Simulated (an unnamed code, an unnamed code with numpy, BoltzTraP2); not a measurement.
# Band extrema and thermoelectric coefficients of Fluorine, part 4 of 4

Aim: where do the bands of Fluorine have their extrema, how heavy are electrons and holes, and what Seebeck coefficient follows?

unnamed code; DFT PBEsol, scalar-relativistic, plane waves, PAW.

So far, gap on the ground-state mesh (eV): step 2 (a first look on a coarse mesh) 2.27; step 3 (relaxing the atoms, k-mesh 10×10×4, smearing width 0.02 eV) 2.83; step 7 (k-mesh 10×10×4, smearing width 0.01 eV, other band count) 2.83.

## 9. BoltzTraP2 (continued)

Resolved: 1.6 or more steps of the interpolation mesh to the thermal or Fermi wavevector, and some 400 points in the thermal shell; interpolated between the rows of .condtens and .halltens to the stated doping. Transport, by row:

| T (K) | doping (cm^-3, + holes) | mu - E_VBM (eV) | S x (uV/K) | S y (uV/K) | S z (uV/K) | sigma/tau x (1/(Ω m s)) | sigma/tau y (1/(Ω m s)) | sigma/tau z (1/(Ω m s)) | kappa_e/tau x (W/(m K s)) | kappa_e/tau y (W/(m K s)) | kappa_e/tau z (W/(m K s)) | R_H xyz, B along z (cm³/C) | resolved by the mesh |
| --- | --- | --- | --- | --- | --- | --- | --- | --- | --- | --- | --- | --- | --- |
| 250 | -1.00e21 | 2.946 | -73.3 | -72.1 | -83.3 | 4.93e18 | 5.68e18 | 1.95e19 | 2.70e13 | 3.12e13 | 1.12e14 | -0.00627 | yes |
| 250 | -3.00e20 | 2.879 | -138.2 | -136.3 | -139.1 | 1.60e18 | 1.88e18 | 6.06e18 | 8.15e12 | 9.43e12 | 3.34e13 | -0.021 | no |
| 250 | -1.00e20 | 2.841 | -217.2 | -215.8 | -211.7 | 5.46e17 | 6.44e17 | 2.12e18 | 2.65e12 | 3.10e12 | 1.11e13 | -0.0634 | yes |
| 250 | -3.00e19 | 2.809 | -314.2 | -311.6 | -305 | 1.65e17 | 1.96e17 | 6.60e17 | 7.85e11 | 9.32e11 | 3.34e12 | -0.211 | yes |
| 250 | -1.00e19 | 2.784 | -406.7 | -403.6 | -396.1 | 5.53e16 | 6.58e16 | 2.23e17 | 2.60e11 | 3.11e11 | 1.11e12 | -0.63 | yes |
| 250 | -1.00e18 | 2.734 | -604.1 | -600.7 | -592.9 | 5.54e15 | 6.61e15 | 2.25e16 | 2.59e10 | 3.11e10 | 1.11e11 | -6.29 | yes |
| 250 | 1.00e18 | 0.1559 | 927.2 | 793.3 | 841.6 | 8.80e14 | 5.11e15 | 4.26e15 | 4.23e9 | 1.56e10 | 1.63e10 | 0.868 | yes |
| 250 | 1.00e19 | 0.1062 | 729.4 | 595 | 643.3 | 8.81e15 | 5.10e16 | 4.26e16 | 4.30e10 | 1.57e11 | 1.64e11 | 0.0865 | yes |
| 250 | 3.00e19 | 0.0824 | 634.8 | 500.5 | 548.8 | 2.65e16 | 1.53e17 | 1.28e17 | 1.29e11 | 4.70e11 | 4.93e11 | 0.0285 | yes |
| 250 | 1.00e20 | 0.0561 | 531.2 | 397.2 | 445.2 | 8.86e16 | 5.06e17 | 4.26e17 | 4.30e11 | 1.56e12 | 1.64e12 | 0.00819 | yes |
| 250 | 3.00e20 | 0.0314 | 436.8 | 303.8 | 351.3 | 2.69e17 | 1.49e18 | 1.27e18 | 1.28e12 | 4.64e12 | 4.92e12 | 0.00241 | yes |
| 250 | 1.00e21 | 0.002 | 332.9 | 204.4 | 250.1 | 9.39e17 | 4.62e18 | 4.16e18 | 4.23e12 | 1.50e13 | 1.62e13 | 4.25e-4 | yes |
| 500 | -1.00e21 | 2.93 | -129.8 | -128.4 | -145 | 4.59e18 | 5.28e18 | 1.93e19 | 4.37e13 | 5.06e13 | 2.00e14 | -0.00634 | yes |
| 500 | -3.00e20 | 2.848 | -216.3 | -214.3 | -227.7 | 1.48e18 | 1.71e18 | 5.92e18 | 1.33e13 | 1.55e13 | 6.09e13 | -0.0212 | yes |
| 500 | -1.00e20 | 2.791 | -305 | -302.8 | -313.9 | 5.02e17 | 5.85e17 | 2.00e18 | 4.44e12 | 5.16e12 | 2.04e13 | -0.0636 | yes |
| 500 | -3.00e19 | 2.736 | -406.5 | -404.2 | -414.2 | 1.52e17 | 1.77e17 | 6.05e17 | 1.33e12 | 1.55e12 | 6.14e12 | -0.212 | yes |
| 500 | -1.00e19 | 2.688 | -500.5 | -498.2 | -507.9 | 5.07e16 | 5.92e16 | 2.02e17 | 4.44e11 | 5.16e11 | 2.05e12 | -0.636 | yes |
| 500 | -1.00e18 | 2.588 | -698.5 | -696.2 | -705.8 | 5.07e15 | 5.92e15 | 2.02e16 | 4.42e10 | 5.14e10 | 2.04e11 | -6.36 | yes |
| 500 | 1.00e18 | 0.3622 | 964.5 | 878.2 | 903.3 | 1.09e15 | 2.89e15 | 3.14e15 | 6.89e9 | 1.74e10 | 1.57e10 | 0.527 | yes |
| 500 | 1.00e19 | 0.263 | 766.3 | 679.9 | 705 | 1.09e16 | 2.88e16 | 3.14e16 | 6.99e10 | 1.76e11 | 1.58e11 | 0.0528 | yes |
| 500 | 3.00e19 | 0.2156 | 671.6 | 585.3 | 610.3 | 3.26e16 | 8.64e16 | 9.42e16 | 2.10e11 | 5.28e11 | 4.74e11 | 0.0176 | yes |
| 500 | 1.00e20 | 0.1635 | 567.8 | 481.7 | 506.6 | 1.09e17 | 2.87e17 | 3.13e17 | 7.01e11 | 1.76e12 | 1.58e12 | 0.00524 | yes |
| 500 | 3.00e20 | 0.1156 | 472.8 | 387.6 | 412.1 | 3.28e17 | 8.52e17 | 9.35e17 | 2.11e12 | 5.27e12 | 4.72e12 | 0.00172 | yes |
| 500 | 1.00e21 | 0.0617 | 368 | 285.5 | 308.6 | 1.10e18 | 2.74e18 | 3.06e18 | 7.10e12 | 1.75e13 | 1.56e13 | 4.97e-4 | yes |
| 750 | -1.00e21 | 2.901 | -172 | -171.1 | -187.5 | 4.13e18 | 4.74e18 | 1.83e19 | 5.25e13 | 6.05e13 | 2.41e14 | -0.00653 | yes |
| 750 | -3.00e20 | 2.8 | -265.9 | -264.5 | -280.9 | 1.32e18 | 1.52e18 | 5.63e18 | 1.62e13 | 1.87e13 | 7.51e13 | -0.0217 | yes |
| 750 | -1.00e20 | 2.723 | -357.4 | -355.9 | -371.8 | 4.49e17 | 5.19e17 | 1.90e18 | 5.43e12 | 6.29e12 | 2.53e13 | -0.0652 | yes |
| 750 | -3.00e19 | 2.642 | -460 | -458.4 | -474.1 | 1.36e17 | 1.57e17 | 5.71e17 | 1.63e12 | 1.89e12 | 7.63e12 | -0.217 | yes |
| 750 | -1.00e19 | 2.571 | -554.3 | -552.7 | -568.4 | 4.52e16 | 5.24e16 | 1.90e17 | 5.45e11 | 6.31e11 | 2.55e12 | -0.651 | yes |
| 750 | -1.00e18 | 2.421 | -752.6 | -750.9 | -766.5 | 4.53e15 | 5.24e15 | 1.90e16 | 5.44e10 | 6.31e10 | 2.54e11 | -6.51 | yes |
| 750 | 1.00e18 | 0.5848 | 985.7 | 930.6 | 933.5 | 1.07e15 | 2.08e15 | 2.39e15 | 8.56e9 | 1.93e10 | 1.46e10 | 1.44 | yes |
| 750 | 1.00e19 | 0.4359 | 787.3 | 732.2 | 735.1 | 1.07e16 | 2.08e16 | 2.39e16 | 8.57e10 | 1.94e11 | 1.46e11 | 0.144 | yes |
| 750 | 3.00e19 | 0.3649 | 692.6 | 637.6 | 640.4 | 3.20e16 | 6.22e16 | 7.17e16 | 2.57e11 | 5.81e11 | 4.38e11 | 0.0481 | yes |
| 750 | 1.00e20 | 0.2869 | 588.8 | 533.9 | 536.6 | 1.07e17 | 2.07e17 | 2.39e17 | 8.57e11 | 1.93e12 | 1.46e12 | 0.0145 | yes |
| 750 | 3.00e20 | 0.2154 | 493.9 | 439.6 | 442 | 3.20e17 | 6.17e17 | 7.13e17 | 2.58e12 | 5.80e12 | 4.37e12 | 0.00486 | yes |
| 750 | 1.00e21 | 0.1358 | 389.7 | 336.9 | 338.2 | 1.07e18 | 2.02e18 | 2.34e18 | 8.63e12 | 1.92e13 | 1.45e13 | 0.00151 | yes |

## 10. Transport again, with the gap or the interpolation changed

Another number of star functions tests whether the interpolation has settled.

This step: DFT PBEsol, scalar-relativistic, plane waves, PAW (unnamed code with numpy post-processing).

Mean of the diagonal. Table of Seebeck coefficient by n-type doping:

| n-type doping (cm^-3) | 300 K (μV/K) | 600 K (μV/K) | 900 K (μV/K) |
| --- | --- | --- | --- |
| 1.0e17 | -826 | -924 | -980 |
| 1.0e18 | -628 | -726 | -781 |
| 3.0e18 | -534 | -631 | -686 |
| 1.0e19 | -430 | -528 | -583 |
| 3.0e19 | -338 | -434 | -488 |
| 1.0e20 | -239 | -332 | -386 |
| 3.0e20 | -158 | -242 | -293 |
| 1.0e21 | -88.6 | -153 | -197 |

Mean of the diagonal. Table of Seebeck coefficient by p-type doping:

| p-type doping (cm^-3) | 300 K (μV/K) | 600 K (μV/K) | 900 K (μV/K) |
| --- | --- | --- | --- |
| 1.0e17 | 1070 | 1130 | 1162 |
| 1.0e18 | 872 | 931 | 964 |
| 3.0e18 | 777 | 837 | 869 |
| 1.0e19 | 673 | 733 | 766 |
| 3.0e19 | 579 | 638 | 671 |
| 1.0e20 | 475 | 534 | 567 |
| 3.0e20 | 381 | 440 | 473 |
| 1.0e21 | 278 | 336 | 369 |

Settings: bands on 14×14×6 points, 4214 star functions (12 a point), sums on 99×99×40; no shift of the gap.

For p-type 1e18 cm⁻³ at 900 K the Seebeck coefficient goes from 964 to 964 µV/K.

## 11. A request that does not fit, k-mesh 10×10×4

In this try the input is made faulty on purpose, to show what that does.

An input tried on the way.

This step: DFT PBEsol, scalar-relativistic, plane waves, PAW (unnamed code).

input.yaml reads:

```yaml
crystal:
  lattice:
    - [2.75, -1.64, 0.0]
    - [2.75, 1.64, 0.0]
    - [-1.536012, 0.0, 7.120017]
  atoms:
    - { symbol: F, position: [0.0628557908, 0.0628557908, 0.0942132704] }
    - { symbol: F, position: [0.9371442092, 0.9371442092, 0.9057867296] }
    - { symbol: F, position: [0.4997125422, 0.4997125422, 0.59610922] }
    - { symbol: F, position: [0.5002874578, 0.5002874578, 0.40389078] }
kpoints:
  mp_grid: { grid: [10, 10, 4] }
hamiltonian:
  xc: pbesol
scf:
  occupations: { method: gaussian, width: 0.02 }
output:
  forces: true
  stress: true
  eigenvalues: true
  eigenstates: { kpoints: [[0, 0, 0]], nscf_kmesh: { grid: [4, 4, 4] } }
```

Started as:

```
$ dft run input.yaml --threads 2 --pin off --max-ram 5120MiB --backend cpu --events-out ev --progress --plain --runs-dir out
```

Numbers of over 12 decimals in the logs are rounded to 6 here.

Output:

```text
Error: inconsistent input (output.eigenstates.nscf_kmesh, output.eigenstates.kpoints): are both given — the table is made on a mesh or at listed k-points; remove one
```

Run time: 0.06 s. Hardware: 2 threads of Arm Neoverse V2, shared host; peak memory 0.067 GiB.

The input was rejected at the start.

The program's message: “Error: inconsistent input (output.eigenstates.nscf_kmesh, output.eigenstates.kpoints): are both given — the table is made on a mesh or at listed k-points; remove one”

The fault put into the input: a mesh and a list of points at once; the table takes one of them.

## 12. Outcome

| Item | Value |
| --- | --- |
| gap | 2.830 eV, direct |
| valence-band maximum | Γ |
| conduction-band minimum | Γ |
| electron masses (mₑ) | 1.17, 3.67, 4.36 |
| hole masses along [100], from the top branch down (mₑ) | 3.76 |
| hole masses along [001], from the top branch down (mₑ) | 6.83, 14.5 |
| Seebeck coefficient at 300 K, n-type 1e19 cm⁻³ (x, y, z) | -432, -430, -427 µV/K |
| Seebeck coefficient at 300 K, p-type 1e19 cm⁻³ (x, y, z) | 742, 617, 662 µV/K |

In words: Fluorine has a direct gap of 2.83 eV at this level, from Γ to Γ, with conductivity masses of 2.2 mₑ (from the curvature) for electrons and 8.9 mₑ (thermal average) for holes. The conduction valley is strongly anisotropic: its heaviest mass is 3.7 times its lightest. At 1e20 cm⁻³ and 300 K the power factor over τ is about equal for electrons and holes. Between 1e17 and 1e18 cm⁻³ the Seebeck coefficient of holes falls by 198 µV/K, the (k/e) ln 10 = 198 µV/K a decade of a non-degenerate gas. At 300 K and 1e18 cm⁻³ the holes give a Lorenz number of 1.30e-8 V²/K², against 1.86e-8 for one parabolic band: bands that are flat along one direction or narrow against kT pull it down (1.49e-8 in two dimensions). Holes this heavy tend to trap themselves as small polarons, for which band transport fails. Semilocal functionals usually give gaps that are too small, and light masses that are too light along with them. A zone-centre mode is imaginary: this structure is unstable and would distort. Heavy hole masses rest on level differences of a few meV, which the changing plane-wave count disturbs at this cutoff; they can be off by a quarter.

[Launcher and loader lines and one remark on files are left out of these logs.]

[Logs are printed without paths, hosts, clocks, repeated set-up lines and the standing remarks that a program may print on its own settings, such as how far it seeks lower states.]

[Hosts, paths, dates, database ids (printed as entryN), source tags and the programs' standing remarks are cut or masked in the printed files.]
